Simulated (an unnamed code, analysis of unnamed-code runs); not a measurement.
## Li vacancy with H in LiTaO3: local vibrational mode against experiment

Subject: Li vacancy with H in LiTaO3. Wanted: its local vibrational mode, in one set-up (PBE, 80-site cell, measured lattice, 420 eV, k: the single point 1/4 1/4 1/4). The model is a cell of 80 host atoms with 1 Li taken out and 1 H put in. The frequencies come from force constants among the defect atom and its neighbours, with the masses of the isotopes named. The measured lattice removes the functional's error in the volume.

Measured beforehand: O-H stretch, 1H: 3475 cm⁻¹, by FT-IR absorption (“Optical Properties of Mg, Fe, Co-Doped Near-Stoichiometric LiTaO3 Single Crystals”, 2012, pmc:5448910). The runs below try to reproduce this.

Calculated with the unnamed code; plane-wave PAW DFT, PBE; relaxation of all atoms of a defect supercell.

## Step 1: The structure

The cell holds 80 atoms: 15 Li, 16 Ta, 48 O and 1 H. Its edges and angles: a = 10.948 Å, b = 10.948 Å, c = 10.948 Å, α = 56.2°, β = 56.2°, γ = 56.2°. It derives from LiTaO3 (space group R3c). Nearest the centre at fractional (0.610, 0.610, 0.610): H80 at 1.05 Å, O65 at 2.02 Å, O56 at 2.02 Å, O37 at 2.02 Å, O68 at 2.31 Å, O39 at 2.31 Å, O60 at 2.31 Å, Ta3 at 3.02 Å.

The host's primitive cell comes from a first run (plane-wave PAW DFT, PBE; relaxation of the host's atoms at the measured cell): vectors of 5.474, 5.474 and 5.474 Å. That is 10.57 Å³ an atom. The supercell is built on it.

## Step 2: Relaxation, charge 0

Every later number rests on the structure around the defect, so the atoms are relaxed at the host's lattice first.

Contents of relax/input.yaml:

```yaml
relax:
  f_tol: 0.01
  max_steps: 80
  random_displacement: { amplitude: 0.02, seed: 522 }
crystal:
  lattice:
    - [5.15399998, 2.97566324, 9.18866661]
    - [-5.15399998, 2.97566324, 9.18866661]
    - [0.0, -5.95132659, 9.18866658]
  atoms:
    - { symbol: Li, position: [0.35875244, 0.35875244, 0.35875244] }
    - { symbol: Li, position: [0.10875244, 0.10875244, 0.10875244] }
    - { symbol: Ta, position: [0.499875916, 0.499875916, 0.499875916] }
    - { symbol: Ta, position: [0.249875916, 0.249875916, 0.249875916] }
    - { symbol: O, position: [0.137127678, 0.316115664, 0.442578303] }
    - { symbol: O, position: [0.316115664, 0.442578303, 0.137127678] }
    - { symbol: O, position: [0.442578303, 0.137127678, 0.316115664] }
    - { symbol: O, position: [0.192578303, 0.066115664, 0.387127678] }
    - { symbol: O, position: [0.387127678, 0.192578303, 0.066115664] }
    - { symbol: O, position: [0.066115664, 0.387127678, 0.192578303] }
    - { symbol: Li, position: [0.35875244, 0.35875244, 0.85875244] }
    - { symbol: Li, position: [0.10875244, 0.10875244, 0.60875244] }
    - { symbol: Ta, position: [0.499875916, 0.499875916, 0.999875916] }
    - { symbol: Ta, position: [0.249875916, 0.249875916, 0.749875916] }
    - { symbol: O, position: [0.137127678, 0.316115664, 0.942578303] }
    - { symbol: O, position: [0.316115664, 0.442578303, 0.637127678] }
    - { symbol: O, position: [0.442578303, 0.137127678, 0.816115664] }
    - { symbol: O, position: [0.192578303, 0.066115664, 0.887127678] }
    - { symbol: O, position: [0.387127678, 0.192578303, 0.566115664] }
    - { symbol: O, position: [0.066115664, 0.387127678, 0.692578303] }
    - { symbol: Li, position: [0.35875244, 0.85875244, 0.35875244] }
    - { symbol: Li, position: [0.10875244, 0.60875244, 0.10875244] }
    - { symbol: Ta, position: [0.499875916, 0.999875916, 0.499875916] }
    - { symbol: Ta, position: [0.249875916, 0.749875916, 0.249875916] }
    - { symbol: O, position: [0.137127678, 0.816115664, 0.442578303] }
    - { symbol: O, position: [0.316115664, 0.942578303, 0.137127678] }
    - { symbol: O, position: [0.442578303, 0.637127678, 0.316115664] }
    - { symbol: O, position: [0.192578303, 0.566115664, 0.387127678] }
    - { symbol: O, position: [0.387127678, 0.692578303, 0.066115664] }
    - { symbol: O, position: [0.066115664, 0.887127678, 0.192578303] }
    - { symbol: Li, position: [0.35875244, 0.85875244, 0.85875244] }
    - { symbol: Li, position: [0.10875244, 0.60875244, 0.60875244] }
    - { symbol: Ta, position: [0.499875916, 0.999875916, 0.999875916] }
    - { symbol: Ta, position: [0.249875916, 0.749875916, 0.749875916] }
    - { symbol: O, position: [0.137127678, 0.816115664, 0.942578303] }
    - { symbol: O, position: [0.316115664, 0.942578303, 0.637127678] }
    - { symbol: O, position: [0.442578303, 0.637127678, 0.816115664] }
    - { symbol: O, position: [0.192578303, 0.566115664, 0.887127678] }
    - { symbol: O, position: [0.387127678, 0.692578303, 0.566115664] }
    - { symbol: O, position: [0.066115664, 0.887127678, 0.692578303] }
    - { symbol: Li, position: [0.85875244, 0.35875244, 0.35875244] }
    - { symbol: Li, position: [0.60875244, 0.10875244, 0.10875244] }
    - { symbol: Ta, position: [0.999875916, 0.499875916, 0.499875916] }
    - { symbol: Ta, position: [0.749875916, 0.249875916, 0.249875916] }
    - { symbol: O, position: [0.637127678, 0.316115664, 0.442578303] }
    - { symbol: O, position: [0.816115664, 0.442578303, 0.137127678] }
    - { symbol: O, position: [0.942578303, 0.137127678, 0.316115664] }
    - { symbol: O, position: [0.692578303, 0.066115664, 0.387127678] }
    - { symbol: O, position: [0.887127678, 0.192578303, 0.066115664] }
    - { symbol: O, position: [0.566115664, 0.387127678, 0.192578303] }
    - { symbol: Li, position: [0.85875244, 0.35875244, 0.85875244] }
    - { symbol: Li, position: [0.60875244, 0.10875244, 0.60875244] }
    - { symbol: Ta, position: [0.999875916, 0.499875916, 0.999875916] }
    - { symbol: Ta, position: [0.749875916, 0.249875916, 0.749875916] }
    - { symbol: O, position: [0.637127678, 0.316115664, 0.942578303] }
    - { symbol: O, position: [0.816115664, 0.442578303, 0.637127678] }
    - { symbol: O, position: [0.942578303, 0.137127678, 0.816115664] }
    - { symbol: O, position: [0.692578303, 0.066115664, 0.887127678] }
    - { symbol: O, position: [0.887127678, 0.192578303, 0.566115664] }
    - { symbol: O, position: [0.566115664, 0.387127678, 0.692578303] }
    - { symbol: Li, position: [0.85875244, 0.85875244, 0.35875244] }
    - { symbol: Li, position: [0.60875244, 0.60875244, 0.10875244] }
    - { symbol: Ta, position: [0.999875916, 0.999875916, 0.499875916] }
    - { symbol: Ta, position: [0.749875916, 0.749875916, 0.249875916] }
    - { symbol: O, position: [0.637127678, 0.816115664, 0.442578303] }
    - { symbol: O, position: [0.816115664, 0.942578303, 0.137127678] }
    - { symbol: O, position: [0.942578303, 0.637127678, 0.316115664] }
    - { symbol: O, position: [0.692578303, 0.566115664, 0.387127678] }
    - { symbol: O, position: [0.887127678, 0.692578303, 0.066115664] }
    - { symbol: O, position: [0.566115664, 0.887127678, 0.192578303] }
    - { symbol: Li, position: [0.85875244, 0.85875244, 0.85875244] }
    - { symbol: Ta, position: [0.999875916, 0.999875916, 0.999875916] }
    - { symbol: Ta, position: [0.749875916, 0.749875916, 0.749875916] }
    - { symbol: O, position: [0.637127678, 0.816115664, 0.942578303] }
    - { symbol: O, position: [0.816115664, 0.942578303, 0.637127678] }
    - { symbol: O, position: [0.942578303, 0.637127678, 0.816115664] }
    - { symbol: O, position: [0.692578303, 0.566115664, 0.887127678] }
    - { symbol: O, position: [0.887127678, 0.692578303, 0.566115664] }
    - { symbol: O, position: [0.566115664, 0.887127678, 0.692578303] }
    - { symbol: H, position: [0.522444, 0.6236, 0.717003] }
basis:
  ecutwfc: 420
  xc_grid: 2
hamiltonian:
  xc: pbe
kpoints:
  mp_grid: { grid: [1, 1, 1], shift: [0.25, 0.25, 0.25] }
scf:
  occupations: { method: fermi_dirac, width: 0.01 }
  max_iter: 120
output:
  forces: true
checkpoint:
  write: "../relax.run"
  compress: false
  write_wavefunctions: true
  write_every: 100000
```

On the command line:

```bash
$ dft run input.yaml --threads 2 --pin off --max-ram 3768MiB --backend cpu --events-out ev --progress --plain --runs-dir out
```

Numbers of over 12 decimals in the logs are rounded to 6 here.

What it wrote:

```text
[... repeated set-up lines and file paths are left out, and long positions are rounded to six places ...]
Engine: dft, x86_64-unknown-linux-gnu
Pseudopotentials: kind: paw
Pseudopotential: Li, paw, valence charge 3, recommended cutoff 420 eV (normal), Li.paw
Pseudopotential: Ta, paw, valence charge 13, recommended cutoff 420 eV (normal), Ta.paw
Pseudopotential: O, paw, valence charge 6, recommended cutoff 420 eV (normal), O.paw
Pseudopotential: H, paw, valence charge 1, recommended cutoff 420 eV (normal), H.paw
Functional definition: PBE
  parameter kappa = 0.804
  parameter beta = 0.066725
  exchange = pbe_x(kappa = kappa, mu = beta*pi^2/3)
  correlation = pbe_c(beta = beta)
Crystal: 80 atoms, lattice volume = 845.536 Å³
Basis set: ecut = 420 eV, 16489 PW (Γ), exchange–correlation on 150×150×150 points (8 copies of the dense FFT grid, shifted against one another)
Bands: 351, of which v1, the nominal top of the filled ones, is band 271 counted from 1 (270 counted from 0)
Symmetry: 1 space group operations
k-points: 1
Non-local potential: Li, projectors of the file, l = 0: 3, l = 1: 2, l = 2: 1
Non-local potential: Ta, projectors of the file, l = 0: 3, l = 1: 2, l = 2: 2, l = 3: 1
Non-local potential: O, projectors of the file, l = 0: 2, l = 1: 2, l = 2: 1
Non-local potential: H, projectors of the file, l = 0: 2, l = 1: 1
PAW form: soft (Blöchl's): semilocal exchange-correlation on the pseudo side does not see the compensation charge
PAW one-centre angular grid: Li, 110 points (default); XC on 64 Gauss nodes
PAW one-centre angular grid: Ta, 590 points (default); XC on 64 Gauss nodes
PAW one-centre angular grid: O, 110 points (default); XC on 64 Gauss nodes
PAW one-centre angular grid: H, 110 points (default); XC on 64 Gauss nodes
Initial density: superposition of atomic densities (neutral atoms: chi_scale 0, normalization atom), corrected by the library's trained network
Initial wavefunctions: pseudopotential atomic-orbital guess
Functional: x = pbe(κ = 0.804, μ = 0.219515), c = pbe(β = 0.066725)
SCF iter   1: F=—  HF=-189333.624067 eV  |F-HF|=—  |Δ(HF+E_count)|=         —  Δρ=1.93e-3  dr2=2.35e-2  ethr=1.77e-3  ⟨swp⟩=6.0  Hψ=1421  notcnv=0  defer=7
preconditioner: auto → Resta (q_TF=auto, 2.533 Å⁻¹)  ε∞=5.0  [insulator: Δε(μ)=3.570 eV  Ē_g=12.477 eV  σ=0.010 eV  W_gap=1.00  n_scr=234 (ndim 8)  ℏωp=25.0 eV  f_vac=0.019  D(μ)=0.00/eV (n_scr^D=0)  ε∞_Penn≈5.0]
SCF iter   2: F=—  HF=-189333.626664 eV  |F-HF|=—  |Δ(HF+E_count)|=   2.60e-3  Δρ=1.00e-3  dr2=4.61e-3  ethr=4.33e-6  ⟨swp⟩=3.0  Hψ=681  notcnv=0  defer=75
SCF iter   3: F=—  HF=-189333.631357 eV  |F-HF|=—  |Δ(HF+E_count)|=   4.69e-3  Δρ=4.27e-4  dr2=1.39e-3  ethr=8.51e-7  ⟨swp⟩=2.0  Hψ=471  notcnv=0  defer=75
SCF iter   4: F=—  HF=-189333.632025 eV  |F-HF|=—  |Δ(HF+E_count)|=   6.68e-4  Δρ=1.25e-4  dr2=1.28e-4  ethr=2.56e-7  ⟨swp⟩=2.0  Hψ=468  notcnv=0  defer=75
SCF iter   5: F=—  HF=-189333.632078 eV  |F-HF|=—  |Δ(HF+E_count)|=   5.34e-5  Δρ=5.68e-5  dr2=2.70e-5  ethr=2.36e-8  ⟨swp⟩=3.0  Hψ=469  notcnv=0  defer=75
SCF iter   6: F=—  HF=-189333.632085 eV  |F-HF|=—  |Δ(HF+E_count)|=   6.95e-6  Δρ=2.23e-5  dr2=4.17e-6  ethr=4.98e-9  ⟨swp⟩=3.0  Hψ=469  notcnv=0  defer=75
SCF iter   7: F=-189333.632088 eV  HF=-189333.632088 eV  |F-HF|=4.09e-7  |Δ(HF+E_count)|=   2.71e-6  Δρ=1.27e-5  dr2=1.22e-6  ethr=4.61e-10  ⟨swp⟩=4.0  Hψ=1041  notcnv=0
SCF 1 converged in 7 iterations: F = -189333.632088 eV  dr2 = 1.22e-6
  greatest PAW one-centre occupation: 1.000 electrons in one spin orbital (limit 2), on the Li atom at site 51 (counted from 0), in its partial waves of l = 0
relax step   1: F+E_penalty+E_count = -189333.63208762 eV  Δ(F+E_penalty+E_count) = +0.000e0 eV  max|allowed force component| = 3.409e0 eV/Å  Δτ_max = 0.0000 Å  (7 SCF iters, dr2 threshold 2.50e-6 eV, accepted)
[... the SCF cycles and remarks between the steps are left out from here to the last step ...]
relax step   2: F+E_penalty+E_count = -189334.50830361 eV  Δ(F+E_penalty+E_count) = -8.762e-1 eV  max|allowed force component| = 9.222e-1 eV/Å  Δτ_max = 0.1944 Å  (6 SCF iters, dr2 threshold 1.00e-4 eV, accepted)
relax step   3: F+E_penalty+E_count = -189334.59527982 eV  Δ(F+E_penalty+E_count) = -8.698e-2 eV  max|allowed force component| = 6.001e-1 eV/Å  Δτ_max = 0.1184 Å  (5 SCF iters, dr2 threshold 5.32e-5 eV, accepted)
relax step   4: F+E_penalty+E_count = -189334.63749372 eV  Δ(F+E_penalty+E_count) = -4.221e-2 eV  max|allowed force component| = 2.373e-1 eV/Å  Δτ_max = 0.2000 Å  (6 SCF iters, dr2 threshold 2.64e-5 eV, accepted)
relax step   5: F+E_penalty+E_count = -189334.65761323 eV  Δ(F+E_penalty+E_count) = -2.012e-2 eV  max|allowed force component| = 6.169e-1 eV/Å  Δτ_max = 0.1798 Å  (6 SCF iters, dr2 threshold 8.80e-6 eV, accepted)
relax step   6: F+E_penalty+E_count = -189334.66768496 eV  Δ(F+E_penalty+E_count) = -1.007e-2 eV  max|allowed force component| = 1.431e-1 eV/Å  Δτ_max = 0.0261 Å  (4 SCF iters, dr2 threshold 5.95e-5 eV, accepted)
relax step   7: F+E_penalty+E_count = -189334.67001903 eV  Δ(F+E_penalty+E_count) = -2.334e-3 eV  max|allowed force component| = 8.654e-2 eV/Å  Δτ_max = 0.0238 Å  (6 SCF iters, dr2 threshold 1.28e-6 eV, accepted)
relax step   8: F+E_penalty+E_count = -189334.66545857 eV  Δ(F+E_penalty+E_count) = +4.560e-3 eV  max|allowed force component| = 1.141e-1 eV/Å  Δτ_max = 0.0202 Å  (7 SCF iters, dr2 threshold 4.68e-7 eV, rejected (line search))
relax step   9: F+E_penalty+E_count = -189334.67101835 eV  Δ(F+E_penalty+E_count) = -9.993e-4 eV  max|allowed force component| = 1.813e-2 eV/Å  Δτ_max = 0.0101 Å  (7 SCF iters, accepted)
relax step  10: F+E_penalty+E_count = -189334.67098640 eV  Δ(F+E_penalty+E_count) = +3.195e-5 eV  max|allowed force component| = 1.013e-2 eV/Å  Δτ_max = 0.0116 Å  (7 SCF iters, rejected (line search))
relax step  11: F+E_penalty+E_count = -189334.67113708 eV  Δ(F+E_penalty+E_count) = -1.187e-4 eV  max|allowed force component| = 1.683e-2 eV/Å  Δτ_max = 0.0056 Å  (6 SCF iters, accepted)
SCF iter   1: F=—  HF=-189334.671008 eV  |F-HF|=—  |Δ(HF+E_count)|=         —  Δρ=8.53e-5  dr2=4.16e-5  ethr=7.53e-8  ⟨swp⟩=4.0  Hψ=763  notcnv=0  defer=75
SCF iter   2: F=—  HF=-189334.671172 eV  |F-HF|=—  |Δ(HF+E_count)|=   1.64e-4  Δρ=4.50e-5  dr2=1.07e-5  ethr=7.67e-9  ⟨swp⟩=2.0  Hψ=405  notcnv=0  defer=75
SCF iter   3: F=—  HF=-189334.671172 eV  |F-HF|=—  |Δ(HF+E_count)|=   3.26e-7  Δρ=2.17e-5  dr2=3.88e-6  ethr=1.98e-9  ⟨swp⟩=2.0  Hψ=516  notcnv=0  defer=75
SCF iter   4: F=—  HF=-189334.671171 eV  |F-HF|=—  |Δ(HF+E_count)|=   6.33e-7  Δρ=4.49e-6  dr2=2.09e-7  ethr=7.16e-10  ⟨swp⟩=2.0  Hψ=440  notcnv=0  defer=75
SCF iter   5: F=-189334.671171 eV  HF=-189334.671171 eV  |F-HF|=8.24e-9  |Δ(HF+E_count)|=   1.80e-8  Δρ=1.82e-6  dr2=2.54e-8  ethr=1.85e-11  ⟨swp⟩=4.0  Hψ=971  notcnv=0
SCF 12 converged in 5 iterations: F = -189334.671171 eV  dr2 = 2.54e-8
relax step  12: F+E_penalty+E_count = -189334.67117110 eV  Δ(F+E_penalty+E_count) = -3.403e-5 eV  max|allowed force component| = 3.181e-3 eV/Å  Δτ_max = 0.0019 Å  (5 SCF iters, accepted)
NSCF: frozen V_eff on 1 k-points
the band table was solved once a step of the walk had ended and its energy, with any forces and stress, was formed, with the checks that follow a solve (1422 applications of the Hamiltonian). They found nothing against the state; [...]
SCF converged after 5 iterations
Free energy (F): -189334.671171 eV
Harris-Foulkes:  -189334.671171 eV  (|F-HF|=8.24e-9)
Internal energy: -189334.671171 eV  (E = F + TS)
E sigma→0 (E₀):  -189334.671171 eV
Fermi energy:    9.614140 eV
--- Per-component energies (eV) ---
  E_band       = -4691.411307
  E_kinetic    = 14593.598084
  E_local      = -31898.914821  (includes V_loc(G=0)·N_el)
  E_nonlocal   = 2036.422672
  E_hartree    = 11153.379811
  E_xc         = -7209.990631
  E_vxc        = -8005.354476  (∫ρ·V_xc dr)
  E_paw        = -142259.634178  (= ΣΔE_a)
  E_vpaw       = -3724.043834  (= ΣTr[D̂ρ^β])
  E_aug_tail   = 0.120323  (compensation charges beyond the density's cutoff)
  E_ewald      = -35749.652430
  E_smearing   = -0.000000  (= −TS)
  E_closure    = 0.000000  (closes the sum)
  Σ components = -189334.671171   (vs F -189334.671171, Δ=0.00e0)
--- Forces (eV/Å), atoms counted from 1 ---
  atom   1  Li    -0.00098899     0.00164133    -0.00062187
  atom   2  Li     0.00047216     0.00041292    -0.00015157
  [... 10 atoms left out ...]
  atom  13  Ta     0.00014192     0.00318112    -0.00130980
  [... 20 atoms left out ...]
  atom  34  Ta     0.00074637     0.00025306    -0.00090288
  [... 1 atom left out ...]
  atom  36  O      0.00140448    -0.00157166    -0.00152004
  atom  37  O      0.00018853     0.00137793    -0.00135006
  [... 1 atom left out ...]
  atom  39  O     -0.00074685    -0.00093221     0.00147998
  [... 16 atoms left out ...]
  atom  56  O     -0.00048456    -0.00104699    -0.00061080
  [... 3 atoms left out ...]
  atom  60  O     -0.00062074    -0.00004187    -0.00046081
  [... 4 atoms left out ...]
  atom  65  O     -0.00093739    -0.00001961     0.00083320
  [... 2 atoms left out ...]
  atom  68  O     -0.00015650    -0.00057374    -0.00019856
  [... 11 atoms left out ...]
  atom  80  H     -0.00157591     0.00038768    -0.00031164
  max |Σ_I F_I| component: 3.70e-5 eV/Å
--- Band table (eV) ---
  k-point 0: bands = ["-59.4780", "-59.4196", "-59.3944", "-59.3577", [... 343 left out ...] "17.9599", "17.9909", "18.0254", "18.0770"]
--- Relaxed structure (12 steps of the walk, 10 accepted, 0 SCFs on fresh bases) ---
  F+E_penalty+E_count = -189334.67117110 eV   max|allowed force component| = 3.181e-3 eV/Å
  atoms:
    - { symbol: Li, position: [0.352673, 0.355695, 0.369069] }
    - { symbol: Li, position: [0.113025, 0.106987, 0.104482] }
    [... 10 atoms left out ...]
    - { symbol: Ta, position: [0.502757, 0.488972, 1.016447] }
    [... 20 atoms left out ...]
    - { symbol: Ta, position: [0.245199, 0.753583, 0.745166] }
    [... 1 atom left out ...]
    - { symbol: O, position: [0.315670, 0.942294, 0.635122] }
    - { symbol: O, position: [0.452799, 0.635956, 0.808135] }
    [... 1 atom left out ...]
    - { symbol: O, position: [0.380575, 0.695119, 0.564755] }
    [... 16 atoms left out ...]
    - { symbol: O, position: [0.820041, 0.436293, 0.641686] }
    [... 3 atoms left out ...]
    - { symbol: O, position: [0.562654, 0.382920, 0.694836] }
    [... 4 atoms left out ...]
    - { symbol: O, position: [0.639168, 0.822247, 0.436171] }
    [... 2 atoms left out ...]
    - { symbol: O, position: [0.693895, 0.562838, 0.382429] }
    [... 11 atoms left out ...]
    - { symbol: H, position: [0.548043, 0.626066, 0.714534] }
```

The job ended after 2.2 min (2 threads of Intel Xeon 6975P-C (Granite Rapids), shared host; peak memory 2 GiB; 4.2 min of CPU time).

[end of part 1 of 2]

[Logs are printed without paths, hosts, clocks, repeated set-up lines and the standing remarks that a program may print on its own settings, such as how far it seeks lower states.]

[Hosts, paths, dates, database ids (printed as entryN), source tags and the programs' standing remarks are cut or masked in the printed files.]

[For some hosts the program warned that the k-mesh of the response run may be too coarse for force constants and the static dielectric constant; such warnings are not shown here.]
